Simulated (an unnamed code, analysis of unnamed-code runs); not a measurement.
# Charge state 0 of V_P in AlP (F-43m)

Wanted: the geometry of V_P at charge 0 in AlP (F-43m), and the states that it brings. We take a cell of 216 host atoms with 1 P taken out.

Calculated with the unnamed code; plane-wave PAW DFT, LDA; relaxation and single points of a defect supercell.

### 1. Set-up

The cell holds 215 atoms: 108 Al and 107 P. Cell: a = 16.301 Å, b = 16.301 Å, c = 16.301 Å, α = 90.0°, β = 90.0°, γ = 90.0°. It derives from AlP (space group F-43m). Nearest the centre at fractional (0.417, 0.417, 0.583): Al115 at 2.35 Å, Al106 at 2.35 Å, Al112 at 2.35 Å, Al107 at 2.35 Å, P118 at 3.84 Å, P117 at 3.84 Å, P111 at 3.84 Å, P110 at 3.84 Å.

Screening for the image-charge correction: ε∞ = 8.28, ε0 = 10.40, computed on the host (DFPT, PBEsol, on the LDA cell), and a cell off the functional's own equilibrium shifts the ionic part.

The cell's shortest repeat is 16.3 Å.

The total moment is held at 1 μB.

### 2. Relaxation, LDA

Each atom starts 0.05 Å or so off its site in a random direction: a symmetric start keeps its symmetry, and would miss off-centre moves and Jahn–Teller distortions. Forces are taken at the zone centre alone. The electron count is odd, so at least one spin is unpaired; this run locks the moment at 1 μB.

Input file q0_M1.relax_smeared/input.yaml:

```yaml
crystal:
  lattice:
    - [5.43374917, 0.0, 0.0]
    - [0.0, 0.0, -5.43374917]
    - [0.0, 5.43374917, 0.0]
  atoms:
    - { symbol: Al, position: [0.0, 0.0, 0.0] }
    - { symbol: Al, position: [0.0, 0.5, 0.5] }
    - { symbol: Al, position: [0.5, 0.0, 0.5] }
    - { symbol: Al, position: [0.5, 0.5, 0.0] }
    - { symbol: P, position: [0.25, 0.25, 0.75] }
    - { symbol: P, position: [0.25, 0.75, 0.25] }
    - { symbol: P, position: [0.75, 0.25, 0.25] }
    - { symbol: P, position: [0.75, 0.75, 0.75] }
  supercell: [3, 3, 3]
  defects: [{ vacancy: 108 }]
basis:
  ecutwfc: 420
  xc_grid: 2
hamiltonian:
  xc: lda
kpoints:
  mp_grid: { grid: [1, 1, 1] }
magnetization:
  spin_polarized: true
  initial_magnetization: 1
  spin_locking: { lock_magnetization: hard }
scf:
  occupations: { method: fermi_dirac, width: 0.01 }
  max_iter: 100
output:
  forces: true
  charged_corrections: { epsilon: 8.28, static_epsilon: 10.4 }
relax:
  f_tol: 0.01
  max_steps: 80
  random_displacement: { amplitude: 0.05, seed: 8 }
checkpoint:
  write: "../q0_M1.relax_smeared.run"
  compress: false
  write_wavefunctions: true
  write_every: 100000
```

Run with:

```
dft run input.yaml --threads 4 --pin off --max-ram 18841MiB --backend cpu --events-out ev --progress --plain --runs-dir out
```

Numbers of over 12 decimals in the logs are rounded to 6 here.

The log of the run:

```text
[... repeated set-up lines and file paths are left out, and long positions are rounded to six places ...]
Engine: dft, aarch64-unknown-linux-gnu
Pseudopotentials: kind: paw
Pseudopotential: Al, paw, valence charge 3, recommended cutoff 420 eV (normal), Al.paw
Pseudopotential: P, paw, valence charge 5, recommended cutoff 420 eV (normal), P.paw
Functional definition: SPW92
  exchange = slater_x
  correlation = pw_c
Crystal: 215 atoms, lattice volume = 4331.741 Å³
Basis set: ecut = 420 eV, 84823 PW (Γ), exchange–correlation on 240×240×240 points (8 copies of the dense FFT grid, shifted against one another)
Bands: 645, of which v1, the nominal top of the filled ones, is band 430 counted from 1 (429 counted from 0)
Symmetry: 1 space group operations
k-points: 1
Non-local potential: Al, projectors of the file, l = 0: 2, l = 1: 2, l = 2: 1
Non-local potential: P, projectors of the file, l = 0: 2, l = 1: 2, l = 2: 2
PAW form: soft (Blöchl's): semilocal exchange-correlation on the pseudo side does not see the compensation charge
PAW frozen core: Al, regenerated for the run's functional, and the local potential with it (the file was generated under x = pbe(κ = 0.804, μ = 0.219515), c = pbe(β = 0.066725))
PAW frozen core: P, regenerated for the run's functional, and the local potential with it (the file was generated under x = pbe(κ = 0.804, μ = 0.219515), c = pbe(β = 0.066725))
PAW one-centre angular grid: Al, 110 points (default); XC on 64 Gauss nodes
PAW one-centre angular grid: P, 110 points (default); XC on 64 Gauss nodes
Initial density: superposition of atomic densities (chi_scale 0.1, normalization cell)
Starting moments: Σ|m| = 1 μB on 215 of 215 sites
Initial wavefunctions: pseudopotential atomic-orbital guess
Functional: x = slater, c = lda
SCF iter   1: F=—  HF=-133240.886199 eV  |F-HF|=—  |Δ(HF+E_count)|=         —  Δρ=2.42e-2 (↑2.41e-2 ↓2.42e-2)  dr2=1.45e2  dr2_m=8.99e-4  M=1.000 μB ∫|m|=1.000 μB  β_m=0.30  ethr=3.10e-3  ⟨swp⟩=9.0  Hψ=7476  notcnv=0  defer=192
preconditioner: auto → Resta (q_TF=auto, 2.083 Å⁻¹)  ε∞=4.5  [insulator: Δε(μ)=0.032 eV  Ē_g=8.806 eV  σ=0.010 eV  W_gap=0.66  n_scr=690 (ndim 8)  ℏωp=16.5 eV  f_vac=0.000  D(μ)=36.22/eV (n_scr^D=146)  ε∞_Penn≈4.5]
spin=Collinear: Resta preconditioning applied to the charge; magnetization (m = ρ↑ − ρ↓) channel mixes plain (no charge-response kernel on spin).
SCF iter   2: F=—  HF=-133211.776301 eV  |F-HF|=—  |Δ(HF+E_count)|=    2.91e1  Δρ=1.68e-2 (↑1.67e-2 ↓1.68e-2)  dr2=6.43e1  dr2_m=4.17e-4  M=1.000 μB ∫|m|=1.009 μB  β_m=0.60  ethr=3.10e-3  ⟨swp⟩=2.5  Hψ=2149  notcnv=0  defer=413
SCF iter   3: F=—  HF=-133190.427865 eV  |F-HF|=—  |Δ(HF+E_count)|=    2.13e1  Δρ=2.70e-3 (↑2.70e-3 ↓2.66e-3)  dr2=1.14e0  dr2_m=9.07e-4  M=1.000 μB ∫|m|=1.183 μB  β_m=0.75  ethr=3.10e-3  ⟨swp⟩=3.5  Hψ=1771  notcnv=0  defer=413
SCF iter   4: F=—  HF=-133190.204969 eV  |F-HF|=—  |Δ(HF+E_count)|=   2.23e-1  Δρ=4.16e-4 (↑3.93e-4 ↓4.16e-4)  dr2=3.49e-2  dr2_m=1.11e-4  M=1.000 μB ∫|m|=1.082 μB  β_m=0.87  ethr=1.33e-4  ⟨swp⟩=4.0  Hψ=1989  notcnv=0  defer=414
SCF iter   5: F=—  HF=-133190.221706 eV  |F-HF|=—  |Δ(HF+E_count)|=   1.67e-2  Δρ=1.51e-4 (↑1.38e-4 ↓1.51e-4)  dr2=4.43e-3  dr2_m=8.89e-6  M=1.000 μB ∫|m|=1.038 μB  β_m=0.94  ethr=4.06e-6  ⟨swp⟩=2.0  Hψ=1752  notcnv=0  defer=414
SCF iter   6: F=—  HF=-133190.222101 eV  |F-HF|=—  |Δ(HF+E_count)|=   3.94e-4  Δρ=3.43e-5 (↑3.43e-5 ↓3.40e-5)  dr2=1.87e-3  dr2_m=3.16e-7  M=1.000 μB ∫|m|=1.030 μB  β_m=0.83  ethr=5.16e-7  ⟨swp⟩=3.5  Hψ=1797  notcnv=0  defer=414
SCF iter   7: F=—  HF=-133190.222094 eV  |F-HF|=—  |Δ(HF+E_count)|=   6.62e-6  Δρ=1.04e-5 (↑9.49e-6 ↓1.04e-5)  dr2=2.10e-5  dr2_m=2.02e-7  M=1.000 μB ∫|m|=1.030 μB  β_m=0.84  ethr=2.17e-7  ⟨swp⟩=2.0  Hψ=1378  notcnv=0  defer=414
SCF iter   8: F=-133190.222091 eV  HF=-133190.222092 eV  |F-HF|=1.16e-6  |Δ(HF+E_count)|=   2.63e-6  Δρ=3.15e-6 (↑2.73e-6 ↓3.15e-6)  dr2=2.50e-6  dr2_m=2.09e-8  M=1.000 μB ∫|m|=1.030 μB  ethr=2.91e-10  ⟨swp⟩=4.5  Hψ=3547  notcnv=0
SCF 1 converged in 8 iterations: F = -133190.222091 eV  dr2 = 2.50e-6
  greatest PAW one-centre occupation: 0.780 electrons in one spin orbital (limit 2), on the P atom at site 117 (counted from 0), in its partial waves of l = 0
relax step   1: F+E_penalty+E_count = -133190.22209056 eV  Δ(F+E_penalty+E_count) = +0.000e0 eV  max|allowed force component| = 1.029e0 eV/Å  Δτ_max = 0.0000 Å  (8 SCF iters, dr2 threshold 2.50e-6 eV, accepted)
[... the SCF cycles and remarks between the steps are left out from here to the last step ...]
relax step   2: F+E_penalty+E_count = -133192.95945404 eV  Δ(F+E_penalty+E_count) = -2.737e0 eV  max|allowed force component| = 3.709e-1 eV/Å  Δτ_max = 0.1056 Å  (8 SCF iters, dr2 threshold 6.61e-5 eV, accepted)
relax step   3: F+E_penalty+E_count = -133193.26833535 eV  Δ(F+E_penalty+E_count) = -3.089e-1 eV  max|allowed force component| = 1.650e-1 eV/Å  Δτ_max = 0.1297 Å  (8 SCF iters, dr2 threshold 8.60e-6 eV, accepted)
relax step   4: F+E_penalty+E_count = -133193.32126426 eV  Δ(F+E_penalty+E_count) = -5.293e-2 eV  max|allowed force component| = 4.855e-2 eV/Å  Δτ_max = 0.0977 Å  (8 SCF iters, dr2 threshold 3.54e-6 eV, accepted)
relax step   5: F+E_penalty+E_count = -133193.32856996 eV  Δ(F+E_penalty+E_count) = -7.306e-3 eV  max|allowed force component| = 1.418e-2 eV/Å  Δτ_max = 0.0524 Å  (9 SCF iters, dr2 threshold 2.04e-7 eV, accepted)
SCF iter   1: F=—  HF=-133193.329025 eV  |F-HF|=—  |Δ(HF+E_count)|=         —  Δρ=4.65e-5 (↑4.64e-5 ↓4.65e-5)  dr2=5.30e-4  dr2_m=2.39e-7  M=1.000 μB ∫|m|=1.028 μB  β_m=0.30  ethr=6.08e-7  ⟨swp⟩=5.0  Hψ=2983  notcnv=0  defer=414
SCF iter   2: F=—  HF=-133193.328980 eV  |F-HF|=—  |Δ(HF+E_count)|=   4.54e-5  Δρ=3.35e-5 (↑3.34e-5 ↓3.35e-5)  dr2=2.30e-4  dr2_m=1.27e-7  M=1.000 μB ∫|m|=1.028 μB  β_m=0.62  ethr=6.18e-8  ⟨swp⟩=2.0  Hψ=1920  notcnv=0  defer=414
SCF iter   3: F=—  HF=-133193.328914 eV  |F-HF|=—  |Δ(HF+E_count)|=   6.56e-5  Δρ=5.80e-6 (↑5.77e-6 ↓5.80e-6)  dr2=8.32e-6  dr2_m=5.04e-9  M=1.000 μB ∫|m|=1.028 μB  β_m=0.75  ethr=2.68e-8  ⟨swp⟩=2.0  Hψ=1522  notcnv=0  defer=414
SCF iter   4: F=—  HF=-133193.329096 eV  |F-HF|=—  |Δ(HF+E_count)|=   1.82e-4  Δρ=1.57e-6 (↑1.55e-6 ↓1.57e-6)  dr2=7.79e-7  dr2_m=2.01e-10  M=1.000 μB ∫|m|=1.028 μB  β_m=0.77  ethr=9.69e-10  ⟨swp⟩=3.5  Hψ=2229  notcnv=0  defer=414
SCF iter   5: F=-133193.329096 eV  HF=-133193.329096 eV  |F-HF|=2.10e-8  |Δ(HF+E_count)|=   1.25e-7  Δρ=4.25e-7 (↑4.21e-7 ↓4.25e-7)  dr2=5.80e-8  dr2_m=2.10e-11  M=1.000 μB ∫|m|=1.028 μB  ethr=1.16e-11  ⟨swp⟩=4.0  Hψ=3498  notcnv=0
SCF 6 converged in 5 iterations: F = -133193.329096 eV  dr2 = 5.80e-8
relax step   6: F+E_penalty+E_count = -133193.32909610 eV  Δ(F+E_penalty+E_count) = -5.261e-4 eV  max|allowed force component| = 3.706e-3 eV/Å  Δτ_max = 0.0064 Å  (5 SCF iters, accepted)
NSCF: frozen V_eff on 1 k-points
the band table was solved once a step of the walk had ended and its energy, with any forces and stress, was formed, with the checks that follow a solve (5983 applications of the Hamiltonian). They found nothing against the state; [...]
SCF converged after 5 iterations
Magnetization: 1.0000 μB (430.0000 up, 429.0000 down)
Absolute magnetization: 1.0323 μB (∫|ρ↑−ρ↓|, with the PAW one-centre terms)
Spin contamination: 0.0001 ħ² per cell (⟨S²⟩ above its minimum at these occupations)
Per-site moments (μB) at R_I (Å): [(0.000923445, 0.970839), (0.000947329, 0.970428), (0.000946688, 0.970407), [... 212 left out ...]
Free energy (F): -133193.329096 eV
Harris-Foulkes:  -133193.329096 eV  (|F-HF|=2.10e-8)
Internal energy: -133193.314765 eV  (E = F + TS)
E sigma→0 (E₀):  -133193.321930 eV
Entropy (-TS):   -0.014331 eV (-0.067 meV/atom)
Fermi energy:    6.383665 (↑ 6.383665, ↓ 5.674790) eV
--- Per-component energies (eV) ---
  E_band       = 414.001232
  E_kinetic    = 10128.154705
  E_local      = -9055.184054  (includes V_loc(G=0)·N_el)
  E_nonlocal   = 5008.477630
  E_hartree    = 2698.161815
  E_xc         = -10831.710519
  E_vxc        = -9723.766523  (∫ρ·V_xc dr)
  E_paw        = -105687.001023  (= ΣΔE_a)
  E_vpaw       = -1340.004114  (= ΣTr[D̂ρ^β])
  E_aug_tail   = -0.000068  (compensation charges beyond the density's cutoff)
  E_ewald      = -25472.787245
  E_core_change = 18.573995  (= ΣΔE_core)
  E_smearing   = -0.014331  (= −TS)
  E_closure    = -0.000000  (closes the sum)
  Σ components = -133193.329096   (vs F -133193.329096, Δ=0.00e0)
--- Forces (eV/Å), atoms counted from 1 ---
  atom   1  Al    -0.00029953     0.00038621     0.00065800
  atom   2  Al     0.00050894     0.00030189    -0.00108231
  [... 37 atoms left out ...]
  atom  40  P      0.00130737     0.00030952     0.00144573
  [... 65 atoms left out ...]
  atom 106  Al     0.00098303    -0.00024713     0.00072203
  atom 107  Al     0.00170107    -0.00089764    -0.00021283
  [... 1 atom left out ...]
  atom 109  P     -0.00083747     0.00108062     0.00126630
  atom 110  P     -0.00072047     0.00085637     0.00040861
  atom 111  P     -0.00090408     0.00043609     0.00139498
  atom 112  Al    -0.00327982     0.00336491     0.00248545
  [... 2 atoms left out ...]
  atom 115  Al     0.00151644     0.00054583     0.00016438
  [... 1 atom left out ...]
  atom 117  P      0.00035014    -0.00122209     0.00107280
  atom 118  P     -0.00121122    -0.00185113     0.00059785
  [... 97 atoms left out ...]
  max |Σ_I F_I| component: 1.22e-5 eV/Å
--- Band table (eV) ---
  k-point 0 ↑: bands = ["-6.6146", "-6.2144", "-6.2142", "-6.2134", [... 637 left out ...] "10.0697", "10.1741", "10.1742", "10.1744"]
  k-point 0 ↓: bands = ["-6.6112", "-6.2111", "-6.2109", "-6.2102", [... 637 left out ...] "10.0755", "10.1792", "10.1794", "10.1796"]
--- Relaxed structure (6 steps of the walk, 6 accepted, 0 SCFs on fresh bases) ---
  F+E_penalty+E_count = -133193.32909610 eV   max|allowed force component| = 3.706e-3 eV/Å
  atoms:
    - { symbol: Al, position: [-0.000166, -5.2370897266487985e-5, -0.000114] }
    - { symbol: Al, position: [-0.000223, 0.166555, 0.166641] }
    [... 37 atoms left out ...]
    - { symbol: P, position: [0.251855, 0.581138, 0.584000] }
    [... 65 atoms left out ...]
    - { symbol: Al, position: [0.335818, 0.497101, 0.502740] }
    - { symbol: Al, position: [0.496784, 0.336087, 0.502953] }
    [... 1 atom left out ...]
    - { symbol: P, position: [0.417135, 0.581090, 0.418755] }
    - { symbol: P, position: [0.580886, 0.417230, 0.418827] }
    - { symbol: P, position: [0.580908, 0.581039, 0.582598] }
    - { symbol: Al, position: [0.336345, 0.336388, 0.663421] }
    [... 2 atoms left out ...]
    - { symbol: Al, position: [0.496838, 0.496937, 0.663772] }
    [... 1 atom left out ...]
    - { symbol: P, position: [0.415715, 0.581087, 0.747813] }
    - { symbol: P, position: [0.580985, 0.415838, 0.747846] }
    [... 97 atoms left out ...]
```

Wall time 16 min (4 threads of Arm Neoverse V2, shared host); peak memory 13 GiB.

The steps of the relaxation:

```tsv
step	energy less that of the first step (eV)	largest force component (eV/Å)
1	0.0000	1.0287
2	-2.7374	0.3709
3	-3.0462	0.1650
4	-3.0992	0.0486
5	-3.1065	0.0142
6	-3.1070	0.0037
```

The atoms that moved most (Å, from the sites as typed, ahead of the random displacement, the mean shift of all atoms taken out):

```tsv
atom	dx	dy	dz	length
Al112	0.053	-0.052	-0.052	0.091
Al107	-0.049	0.049	-0.047	0.083
Al115	-0.048	-0.047	0.048	0.082
Al106	0.044	0.045	0.045	0.078
P47	0.037	-0.037	-0.011	0.053
P16	0.037	-0.011	-0.037	0.053
P94	0.012	-0.036	-0.036	0.052
P110	-0.036	0.036	-0.011	0.052
```

The largest force component ends at 0.0037 eV/Å, within the tolerance of 0.01 eV/Å. The energy fell by 3.11 eV, counted from the randomly displaced start.

Neighbours of the ideal centre at the end:

```tsv
atom	distance (Å)
Al112	2.265
Al115	2.267
Al107	2.269
Al106	2.276
P111	3.788
P110	3.789
P118	3.790
P117	3.791
P88	3.792
P94	3.792
P109	3.792
P47	3.792
P16	3.795
P86	3.795
P40	3.796
P39	3.797
```

[end of part 1 of 2]

[Logs are printed without paths, hosts, clocks, repeated set-up lines and the standing remarks that a program may print on its own settings, such as how far it seeks lower states.]

[Hosts, paths, dates, database ids (printed as entryN), source tags and the programs' standing remarks are cut or masked in the printed files.]

[A defect's name tells the site on which it was built; relaxed atoms can leave that site.]

[For some hosts the program warned that the k-mesh of the response run may be too coarse for force constants and the static dielectric constant; such warnings are not shown here.]
